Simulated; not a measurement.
## Cl_F in ZnF2 (P4_2/mnm): charge-transition levels and formation energies

Wanted: the transition levels of a substitutional impurity in ZnF2 (P4_2/mnm), from a cell of 72 host atoms with 1 F taken out and 1 Cl put in.

Main program and level: unnamed code; place-levels on PBEsol runs: charge-transition levels and formation energies with image-charge correction and potential alignment at the atomic sites.

### 1. Starting point

The cell holds 72 atoms: 24 Zn, 47 F and 1 Cl. Cell: a = 9.434 Å, b = 9.434 Å, c = 9.386 Å, α = 90.0°, β = 90.0°, γ = 90.0°. It derives from ZnF2 (space group P4_2/mnm). Nearest the centre at fractional (0.402, 0.598, 0.500): Cl28 at 0.00 Å, Zn25 at 2.03 Å, Zn68 at 2.04 Å, Zn62 at 2.04 Å, F48 at 2.62 Å, F15 at 2.88 Å, F29 at 2.88 Å, F35 at 2.88 Å.

The host's dielectric constants go in as inputs: (2.57, 2.57, 2.68) for the electrons alone, (8.79, 8.79, 6.75) with the ions, from a response run on this crystal (DFPT, PBEsol) at that run's own cell.

The cell's shortest repeat is 9.4 Å.

### 2. The runs of each charge state

Levels follow from differences of total energies between charge states, each relaxed by itself.

Random displacements of about 0.05 Å break the site symmetry at the start, so that the relaxation can reach a distorted minimum if there is one. Forces are taken at one point at (¼, ¼, ¼). The cell holds 1 electron more than the neutral one, with a uniform background that keeps it neutral on the whole. The electron count is odd, so at least one spin is unpaired; this run locks the moment at 1 μB.

The sampling was tested on the host first: at the k-points planned (1x1x1 shifted 0.25 0.25 0.25) its energy lies 0.000 eV an atom from the dense-mesh value, under the bound of 0.02 eV set for this test; that bounds the host's error, not the defect's.

One state's input; the others differ in charge, spin, start and seed, and in occupations where the table says so.

Input file qm1_M1.relax/input.yaml:

```yaml
crystal:
  lattice:
    - [9.43438626, 0.0, 0.0]
    - [0.0, 9.43438626, 0.0]
    - [0.0, 0.0, 9.38579051]
  atoms:
    - { symbol: Zn, position: [0.25, 0.25, 0.16666667] }
    - { symbol: Zn, position: [0.0, 0.0, 0.0] }
[... 4 atom lines left out ...]
    - { symbol: Zn, position: [0.25, 0.25, 0.5] }
[... 1 atom line left out ...]
    - { symbol: F, position: [0.34808194, 0.34808194, 0.33333333] }
[... 2 atom lines left out ...]
    - { symbol: F, position: [0.09808194, 0.40191806, 0.5] }
[... 2 atom lines left out ...]
    - { symbol: F, position: [0.34808194, 0.34808194, 0.66666667] }
[... 3 atom lines left out ...]
    - { symbol: Zn, position: [0.25, 0.75, 0.16666667] }
[... 2 atom lines left out ...]
    - { symbol: F, position: [0.40191806, 0.59808194, 0.16666667] }
[... 2 atom lines left out ...]
    - { symbol: Zn, position: [0.25, 0.75, 0.5] }
[... 1 atom line left out ...]
    - { symbol: F, position: [0.34808194, 0.84808194, 0.33333333] }
    - { symbol: Cl, position: [0.40191806, 0.59808194, 0.5] }
    - { symbol: F, position: [0.15191806, 0.65191806, 0.33333333] }
[... 3 atom lines left out ...]
    - { symbol: F, position: [0.34808194, 0.84808194, 0.66666667] }
    - { symbol: F, position: [0.40191806, 0.59808194, 0.83333333] }
    - { symbol: F, position: [0.15191806, 0.65191806, 0.66666667] }
[... 12 atom lines left out ...]
    - { symbol: F, position: [0.59808194, 0.40191806, 0.5] }
[... 12 atom lines left out ...]
    - { symbol: Zn, position: [0.75, 0.75, 0.5] }
    - { symbol: Zn, position: [0.5, 0.5, 0.33333333] }
[... 2 atom lines left out ...]
    - { symbol: F, position: [0.65191806, 0.65191806, 0.33333333] }
    - { symbol: F, position: [0.59808194, 0.90191806, 0.5] }
[... 1 atom line left out ...]
    - { symbol: Zn, position: [0.5, 0.5, 0.66666667] }
[... 2 atom lines left out ...]
    - { symbol: F, position: [0.65191806, 0.65191806, 0.66666667] }
    - { symbol: F, position: [0.59808194, 0.90191806, 0.83333333] }
  host:
    repeats: [2, 2, 3]
    atoms:
      - { symbol: Zn, position: [0.5, 0.5, 0.5] }
      - { symbol: Zn, position: [0.0, 0.0, 0.0] }
      - { symbol: F, position: [0.69616388, 0.69616388, 0.0] }
      - { symbol: F, position: [0.80383612, 0.19616388, 0.5] }
      - { symbol: F, position: [0.30383612, 0.30383612, 0.0] }
      - { symbol: F, position: [0.19616388, 0.80383612, 0.5] }
total_charge: -1
basis:
  ecutwfc: 420
  xc_grid: 2
hamiltonian:
  xc: pbesol
kpoints:
  mp_grid: { grid: [1, 1, 1], shift: [0.25, 0.25, 0.25] }
magnetization:
  spin_polarized: true
  initial_magnetization: 1
  spin_locking: { lock_magnetization: hard }
scf:
  occupations: { method: fixed }
  max_iter: 100
output:
  forces: true
  charged_corrections:
    epsilon: [2.57, 2.57, 2.68]
    static_epsilon: [8.79, 8.79, 6.75]
    defect_position: [0.401918, 0.598082, 0.5]
relax:
  f_tol: 0.02
  max_steps: 80
  random_displacement: { amplitude: 0.05, seed: 8548 }
checkpoint:
  write: "../qm1_M1.relax.run"
  compress: false
  write_wavefunctions: true
  write_every: 100000
```

Launch:

```bash
$ dft run input.yaml --threads 4 --pin off --max-ram 7536MiB --backend cpu --events-out ev --progress --plain --runs-dir out
```

Defect states can disperse in a cell of this size, so the energy is taken again at a 2×2×2 shifted mesh, on the relaxed structure.

The run of this state that the levels use, under PBEsol:

Input file qm1_M1.point/input.yaml:

```yaml
crystal:
  checkpoint: "../qm1_M1.relax.run"
  host: checkpoint
total_charge: -1
basis:
  ecutwfc: 420
  xc_grid: 2
hamiltonian:
  xc: pbesol
kpoints:
  mp_grid: { grid: [2, 2, 2], shift: [0.5, 0.5, 0.5] }
magnetization:
  spin_polarized: true
  initial_magnetization: 1
  spin_locking: { lock_magnetization: hard }
scf:
  occupations: { method: fermi_dirac, width: 0.01 }
  max_iter: 100
output:
  forces: true
  eigenvalues: true
  charged_corrections:
    epsilon: [2.57, 2.57, 2.68]
    static_epsilon: [8.79, 8.79, 6.75]
    defect_position: [0.401918, 0.598082, 0.5]
  eigenstates: { localisation: true }
  populations: true
  efg: {}
  band_densities: [{ bands: [v1, v1] }, { bands: [c1, c1] }]
  write_density: true
  write_potential: true
  volumetric_format: npy
checkpoint:
  read: "../qm1_M1.relax.run"
  write: "../qm1_M1.point.run"
  compress: false
  write_wavefunctions: false
  write_every: 100000
```

Relaxations under PBEsol at one point at (¼, ¼, ¼); times on 4 threads of Arm Neoverse V1, shared host:

```csv
charge,moment (μB),occupations,outcome,steps,largest displacement against the far atoms (Å),time
−1,1,fixed,converged,5,0.27,3.2 min
0,0,fixed,converged,5,0.27,100 s
+1,1,fixed,converged,6,0.27,6.5 min
```

Single points under PBEsol at a 2×2×2 shifted mesh; times on 4 threads of Arm Neoverse V1, shared host:

```csv
charge,moment (μB),occupations,outcome,time
−1,1,fermi-dirac,converged,5 min
0,0,fermi-dirac,converged,2.5 min
+1,1,fermi-dirac,converged,6 min
```

Distances (Å) from Cl28 to the nearest atoms after relaxation with PBEsol:

| charge | moment (μB) | 1. | 2. | 3. | 4. | 5. | 6. |
| --- | --- | --- | --- | --- | --- | --- | --- |
| −1 | 1 | Zn 2.23 | Zn 2.27 | Zn 2.27 | F 2.79 | F 2.96 | F 2.96 |
| 0 | 0 | Zn 2.23 | Zn 2.26 | Zn 2.26 | F 2.78 | F 2.96 | F 2.96 |
| +1 | 1 | Zn 2.24 | Zn 2.27 | Zn 2.27 | F 2.75 | F 2.92 | F 2.92 |

### 3. place-levels, PBEsol

A charged cell interacts with its images and the background, and its potential has another zero than the host's. place-levels removes the first by a point-charge model, screened by the static dielectric constant since the ions have relaxed around the charge, and the second by comparing potentials at atoms far from the defect.

The host is a run of the defect-free crystal in the same cutoffs, grids and k-points, so that basis and sampling errors cancel in part in the differences. Its band edges come from a run of the primitive cell that searches the zone for them. The host is run in a cell of 18 atoms on a matching mesh. Chemical potentials are energies per atom of F (F2 molecule) and Cl (Cl2 molecule), run with the same functional and cutoff.

Input file levels.point.yaml:

```yaml
host:
  run: host.point.run
  levels_from: { run: edges.point.run }
states: [qm1_M1.point.run, q0.point.run, qp1_M1.point.run]
geometry_from:
  qm1_M1.point.run: qm1_M1.relax.run
  q0.point.run: q0.relax.run
  qp1_M1.point.run: qp1_M1.relax.run
  host.point.run: host.relax.run
chemical_potentials:
  F:
    energy: -797.642924
    dataset: <sha256 of the dataset>
  Cl:
    energy: -1060.711994
    dataset: "<sha256 of the dataset>"
epsilon: [2.57, 2.57, 2.68]
static_epsilon: [8.79, 8.79, 6.75]
vertical:
  - { from: qm1_M1.point.run, to: qm1_M1.point_neutral.run }
  - { from: qp1_M1.point.run, to: qp1_M1.point_neutral.run }
```

Launch:

```bash
$ dft place-levels levels.point.yaml -- --threads 4 --pin off --max-ram 7536MiB
```

Numbers of over 12 decimals in the logs are rounded to 6 here.

What it wrote:

```text
[... repeated set-up lines and file paths are left out, and long positions are rounded to six places ...]
(+1/0) 0.000 eV above the valence edge (-0.073 eV without the band-filling correction), 3.453 eV under the conduction edge
(0/-1) 3.478 eV above the valence edge (+4.342 eV without the band-filling correction), in the conduction band
formation energy of charge +1: +2.393 eV with the Fermi level at the valence edge
formation energy of charge 0: +2.393 eV with the Fermi level at the valence edge
formation energy of charge -1: +5.871 eV with the Fermi level at the valence edge
vertical -1 to 0: no energy, since no alignment is typed
  the change from vertical[0].from (qm1_M1.point.run) to vertical[0].to (qm1_M1.point_neutral.run): by its potential at epsilon [2.57, 2.57, 2.68] it is spread over the cell along a vector, with an rms radius of about 7.2 Å (4.0 3.9 4.5 Å across the planes of [...]
vertical +1 to 0: no energy, since no alignment is typed
  the change from vertical[1].from (qp1_M1.point.run) to vertical[1].to (qp1_M1.point_neutral.run): by its potential at epsilon [2.57, 2.57, 2.68] it stands at 0.402 0.597 0.499, with an rms radius of about 4.4 Å (2.6 2.6 2.3 Å across the planes of the cell's [...]
  edges by pbesol of host.levels_from (edges.point.run), its mesh sampled to repeats of 28.16 Å (the valence edge +0.059 eV and the conduction edge -0.673 eV from those of the host's own run), gap 3.453 eV; the host is sampled to repeats of 26.62 Å
  the defect's cells are sampled to repeats of 26.62 Å, like sampling
  charge +1: -117458.1314 eV with its correction of +0.315 eV, at epsilon [8.79, 8.79, 6.75], aligned at sites: +0.0469 eV, mean over 39 atomic sites at or beyond 4.69 Å from the defect at [0.4019, 0.5981, 0.5000], with +0.000000 for the charge's moments and [...]
  states[2] (qp1_M1.point.run): levels filled in part (TS 0.006 eV): its energy is of no whole electron's
  charge 0: +0.000 eV for its dipole among its images, +0.000 omitted
  charge -1: -117446.7728 eV with its correction of -0.003 eV, at epsilon [8.79, 8.79, 6.75], aligned at sites: +0.2706 eV, mean over 39 atomic sites at or beyond 4.69 Å from the defect at [0.4019, 0.5981, 0.5000], with +0.000000 for the charge's moments and [...]
  of states[2] (qp1_M1.point.run): it parts from the run at its places by a charge that spreads by about 2.6 Å along one vector (1.6 Å or more is wide), by its potential at epsilon [2.57, 2.57, 2.68], taken for that of held ions (one typed too small widens [...]
  of states[1] (q0.point.run): its displacements don't fall off away from the defect: farther atoms stand 0.042 Å off the host's places. [...]
  of states[0] (qm1_M1.point.run): it parts from the run at its places by a charge that spreads by about 4.5 Å along one vector (1.6 Å or more is wide), by its potential at epsilon [2.57, 2.57, 2.68], taken for that of held ions (one typed too small widens [...]
  of vertical[0].from (qm1_M1.point.run): its displacements don't fall off away from the defect: farther atoms stand 0.044 Å off the host's places. [...]
  of vertical[0].to (qm1_M1.point_neutral.run): its displacements don't fall off away from the defect: farther atoms stand 0.044 Å off the host's places. [...]
  vertical[1].from (qp1_M1.point.run): levels filled in part (TS 0.006 eV): its energy is of no whole electron's
  of vertical[1].from (qp1_M1.point.run): its displacements don't fall off away from the defect: farther atoms stand 0.047 Å off the host's places. [...]
  of vertical[1].to (qp1_M1.point_neutral.run): its displacements don't fall off away from the defect: farther atoms stand 0.047 Å off the host's places. [...]
```

Elapsed: 0.4 s, on 4 threads of Arm Neoverse V1, shared host.

Under PBEsol the gap is 3.45 eV, (+1/0) 0.00 (with band filling), (0/−1) 3.48 (outside the gap) (with band filling) eV.

Levels between the charges placed, in eV above the valence top:

```csv
,gap (eV),(+1/0),(0/−1)
PBEsol,3.45,0.00,3.48
```

Corrections by state:

| charge | moment (μB) | image terms and alignment (eV) | band filling (eV) | ε used | over the lowest of its charge, as the program ranks them, band filling apart (eV) |
| --- | --- | --- | --- | --- | --- |
| +1 | 1.0 | 0.315 | -0.073 | principal values (6.75, 8.79, 8.79) | 0.000 |
| 0 | 0.0 | 0.000 | - | - | 0.000 |
| −1 | 1.0 | -0.003 | -0.864 | principal values (6.75, 8.79, 8.79) | 0.000 |

The charged structures listed were also run neutral, and place-levels reads from each pair, by the potential or the spins, how wide the charge is by which they differ; that can be the carrier of either run.

```csv
charge,rms radius (Å),spread where it is widest against the cell (Å),wide from (Å),reading
+1,4.4,2.63,1.63,wide
−1,7.2,4.53,1.63,wide
```

The neutral runs of these pairs need not share the spin of the lowest neutral state, and very wide values only mean spread over the cell.

From the program's caveats on the states, each cut to its opening words:

- charge +1 (1 μB): it parts from the run at its places by a charge that spreads by about 2.6 Å along one vector (1.6 Å or more is wide), by its potential at epsilon [2.57, 2.57, [...]
- charge +1 (1 μB): a band-filling correction moves a carrier to the host's band edge, which changes its energy by -0.073 eV
- charge +1 (1 μB): its alignment with the host at atomic sites is doubtful: the mean over the far sites moves by +0.0657 eV from their farther parts to their nearer, more than [...]
- charge +1 (1 μB): its displacements don't fall off away from the defect: farther atoms stand 0.047 Å off the host's places
- charge 0: its displacements don't fall off away from the defect: farther atoms stand 0.042 Å off the host's places
- charge −1 (1 μB): it parts from the run at its places by a charge that spreads by about 4.5 Å along one vector (1.6 Å or more is wide), by its potential at epsilon [2.57, 2.57, [...]
- charge −1 (1 μB): a band-filling correction moves a carrier to the host's band edge, which changes its energy by -0.864 eV
- charge −1 (1 μB): its displacements don't fall off away from the defect: farther atoms stand 0.044 Å off the host's places

The host's formation energy from the elements is -2.298 eV per atom; it sets how far the chemical potentials can move.

Formation energies (eV), F-rich (Δμ(F) = 0.00 eV, Δμ(Zn) = -6.89 eV, Δμ(Cl) = 0.00 eV):

| charge | Fermi level at the valence top | at the conduction bottom |
| --- | --- | --- |
| +1 | 2.39 | 5.85 |
| 0 | 2.39 | 2.39 |
| −1 | 5.87 | 2.42 |

Formation energies (eV), Zn-rich (Δμ(Zn) = 0.00 eV, Δμ(F) = -3.45 eV, Δμ(Cl) = 0.00 eV):

```
charge  Fermi level at the valence top  at the conduction bottom
    +1                           -1.05                      2.40
     0                           -1.05                     -1.05
    −1                            2.42                     -1.03
```

### 4. Effect of the sampling

The relaxations' own energies give the levels at their sampling, for comparison.

Input file levels.relax_mesh.yaml:

```yaml
host:
  run: host.relax.run
  levels_from: { run: edges.relax.run }
states: [qm1_M1.relax.run, q0.relax.run, qp1_M1.relax.run]
chemical_potentials:
  F:
    energy: -797.642924
    dataset: <sha256 of the dataset>
  Cl:
    energy: -1060.711994
    dataset: "<sha256 of the dataset>"
```

Launch:

```bash
$ dft place-levels levels.relax_mesh.yaml -- --threads 4 --pin off --max-ram 7536MiB
```

What it wrote:

```text
[...]
formation energy of charge +1: +2.392 eV with the Fermi level at the valence edge
formation energy of charge 0: +2.392 eV with the Fermi level at the valence edge
formation energy of charge -1: +5.870 eV with the Fermi level at the valence edge
  edges by pbesol of host.levels_from (edges.relax.run), its mesh sampled to repeats of 28.16 Å (the valence edge +0.059 eV and the conduction edge -0.673 eV from those of the host's own run), gap 3.453 eV; the host is sampled to repeats of 13.31 Å
[... the lines on each state left out ...]
```

Run time: 0.15 s. Hardware: 4 threads.

Levels between neighbouring charges, in eV above the valence top:

```csv
,gap (eV),(+1/0),(0/−1)
"one point at (¼, ¼, ¼)",3.45,0.00,3.48
a 2×2×2 shifted mesh,3.45,0.00,3.48
```

Going from one point at (¼, ¼, ¼) to a 2×2×2 shifted mesh moves formation energies against the elements by up to 0.00 eV; band-filling terms, which differ between samplings, are in these energies.

### 5. Levels against the band edges, r2SCAN

r2SCAN on the same structure is run to see how far the result rests on the functional, though not on the errors that semilocal functionals share; the sampling changes too, to one point at (¼, ¼, ¼), so differences hold both changes.

qm1_M1.r2scan/input.yaml, as its differences from qm1_M1.point/input.yaml of step 2:

```diff
@@ -5,8 +5,8 @@
 basis:
-  ecutwfc: 420
+  ecutwfc: 500
   xc_grid: 2
 hamiltonian:
-  xc: pbesol
+  xc: r2scan
 kpoints:
-  mp_grid: { grid: [2, 2, 2], shift: [0.5, 0.5, 0.5] }
+  mp_grid: { grid: [1, 1, 1], shift: [0.25, 0.25, 0.25] }
 magnetization:
@@ -33,4 +33,3 @@
 checkpoint:
-  read: "../qm1_M1.relax.run"
-  write: "../qm1_M1.point.run"
+  write: "../qm1_M1.r2scan.run"
   compress: false
```

The job ended after 2.7 min (4 threads; peak memory 4.2 GiB; 11 min of CPU time).

Input file levels.r2scan.yaml:

```yaml
host:
  run: host.r2scan.run
states: [qm1_M1.r2scan.run, q0.r2scan.run, qp1_M1.r2scan.run]
geometry_from:
  qm1_M1.r2scan.run: qm1_M1.relax.run
  q0.r2scan.run: q0.relax.run
  qp1_M1.r2scan.run: qp1_M1.relax.run
  host.r2scan.run: host.relax.run
chemical_potentials:
  F:
    energy: -806.855705
    dataset: <sha256 of the dataset>
  Cl:
    energy: -1083.517615
    dataset: "<sha256 of the dataset>"
```

Launch:

```bash
$ dft place-levels levels.r2scan.yaml -- --threads 4 --pin off --max-ram 7536MiB
```

What it wrote:

```text
[...]
formation energy of charge +1: +2.598 eV with the Fermi level at the valence edge
formation energy of charge 0: +2.598 eV with the Fermi level at the valence edge
formation energy of charge -1: +6.909 eV with the Fermi level at the valence edge
  edges by r2scan, gap 4.289 eV; the host is sampled to repeats of 13.31 Å
[... the lines on each state left out ...]
```

It took 0.23 s on 4 threads.

Under r2SCAN the gap is 4.29 eV, (+1/0) 0.00 (with band filling), (0/−1) 4.31 (outside the gap) (with band filling) eV.

### 6. The ladder

Levels between neighbouring charges, in eV above each run's own valence top:

|  | gap (eV) | (+1/0) | (0/−1) | CPU time a state at this stage (restarts are quicker than cold starts) |
| --- | --- | --- | --- | --- |
| PBEsol, 2×2×2 shifted mesh | 3.45 | 0.00 | 3.48 | 17 min |
| r2SCAN on PBEsol structures, (¼, ¼, ¼) | 4.29 | 0.00 | 4.31 | 8.7 min |

### 7. What came out

- gap of the host: 3.45 eV (PBEsol)
- level (plus 1/0): 0.00 eV above the valence top (-0.07 eV above the valence top without the band-filling term)
- level (0/minus 1): 3.48 eV above the valence top, past the conduction bottom (4.34 eV above the valence top without the band-filling term)
- lowest of the charges placed, just above the valence top (0.02 eV): 0
- lowest of the charges placed, just below the conduction bottom (0.02 eV): 0
- lowest formation energy at mid-gap of the charges run, F-rich: 2.39 eV
- lowest formation energy at mid-gap of the charges run, Zn-rich: -1.05 eV

What this shows: Of the charges placed (−1, 0 and +1), 0 is the lowest from 0.02 eV above the valence top to 0.02 eV below the conduction bottom, a gap of 3.45 eV. States placed: +1 at 1 μB; 0 at 0 μB; −1 at 1 μB. Other spin states or structures, where not listed, weren't placed. The program finds carriers beyond a band edge of the host and adds a band-filling term at charge −1 (-0.86 eV) and +1 (-0.07 eV); steps to such a charge show no bound level, and a defect level inside a band would be read the same way. Cl is taken at its element; compounds, which aren't counted here, bound the chemical potentials and would shift these formation energies. The lowest formation energy (Zn-rich) is negative across the gap, so the defect would form by itself: these chemical potentials lie beyond what competing compounds allow, or the host is unstable against it. Going from one point at (¼, ¼, ¼) to a 2×2×2 shifted mesh moves formation energies against the elements by up to 0.00 eV; band-filling terms, which differ between samplings, are in these energies. The program doubts the alignment of potentials for at least one state, a sign that the cell is small. Keep in mind: PBEsol makes the gap too small and tends to spread out bound carriers; where a gas molecule sets a chemical potential or the host's formation energy, its binding is uncorrected.

[Logs are printed without paths, hosts, clocks, repeated set-up lines and the standing remarks that a program may print on its own settings, such as how far it seeks lower states.]

[Hosts, paths, dates, database ids (printed as entryN), source tags and the programs' standing remarks are cut or masked in the printed files.]

[Where a table of states has a column of steps, it counts the stored structures, which are thinned; the runs took as many ionic steps or more.]

[A defect's name tells the site on which it was built; relaxed atoms can leave that site.]

[For some hosts the program warned that the k-mesh of the response run may be too coarse for force constants and the static dielectric constant; such warnings are not shown here.]
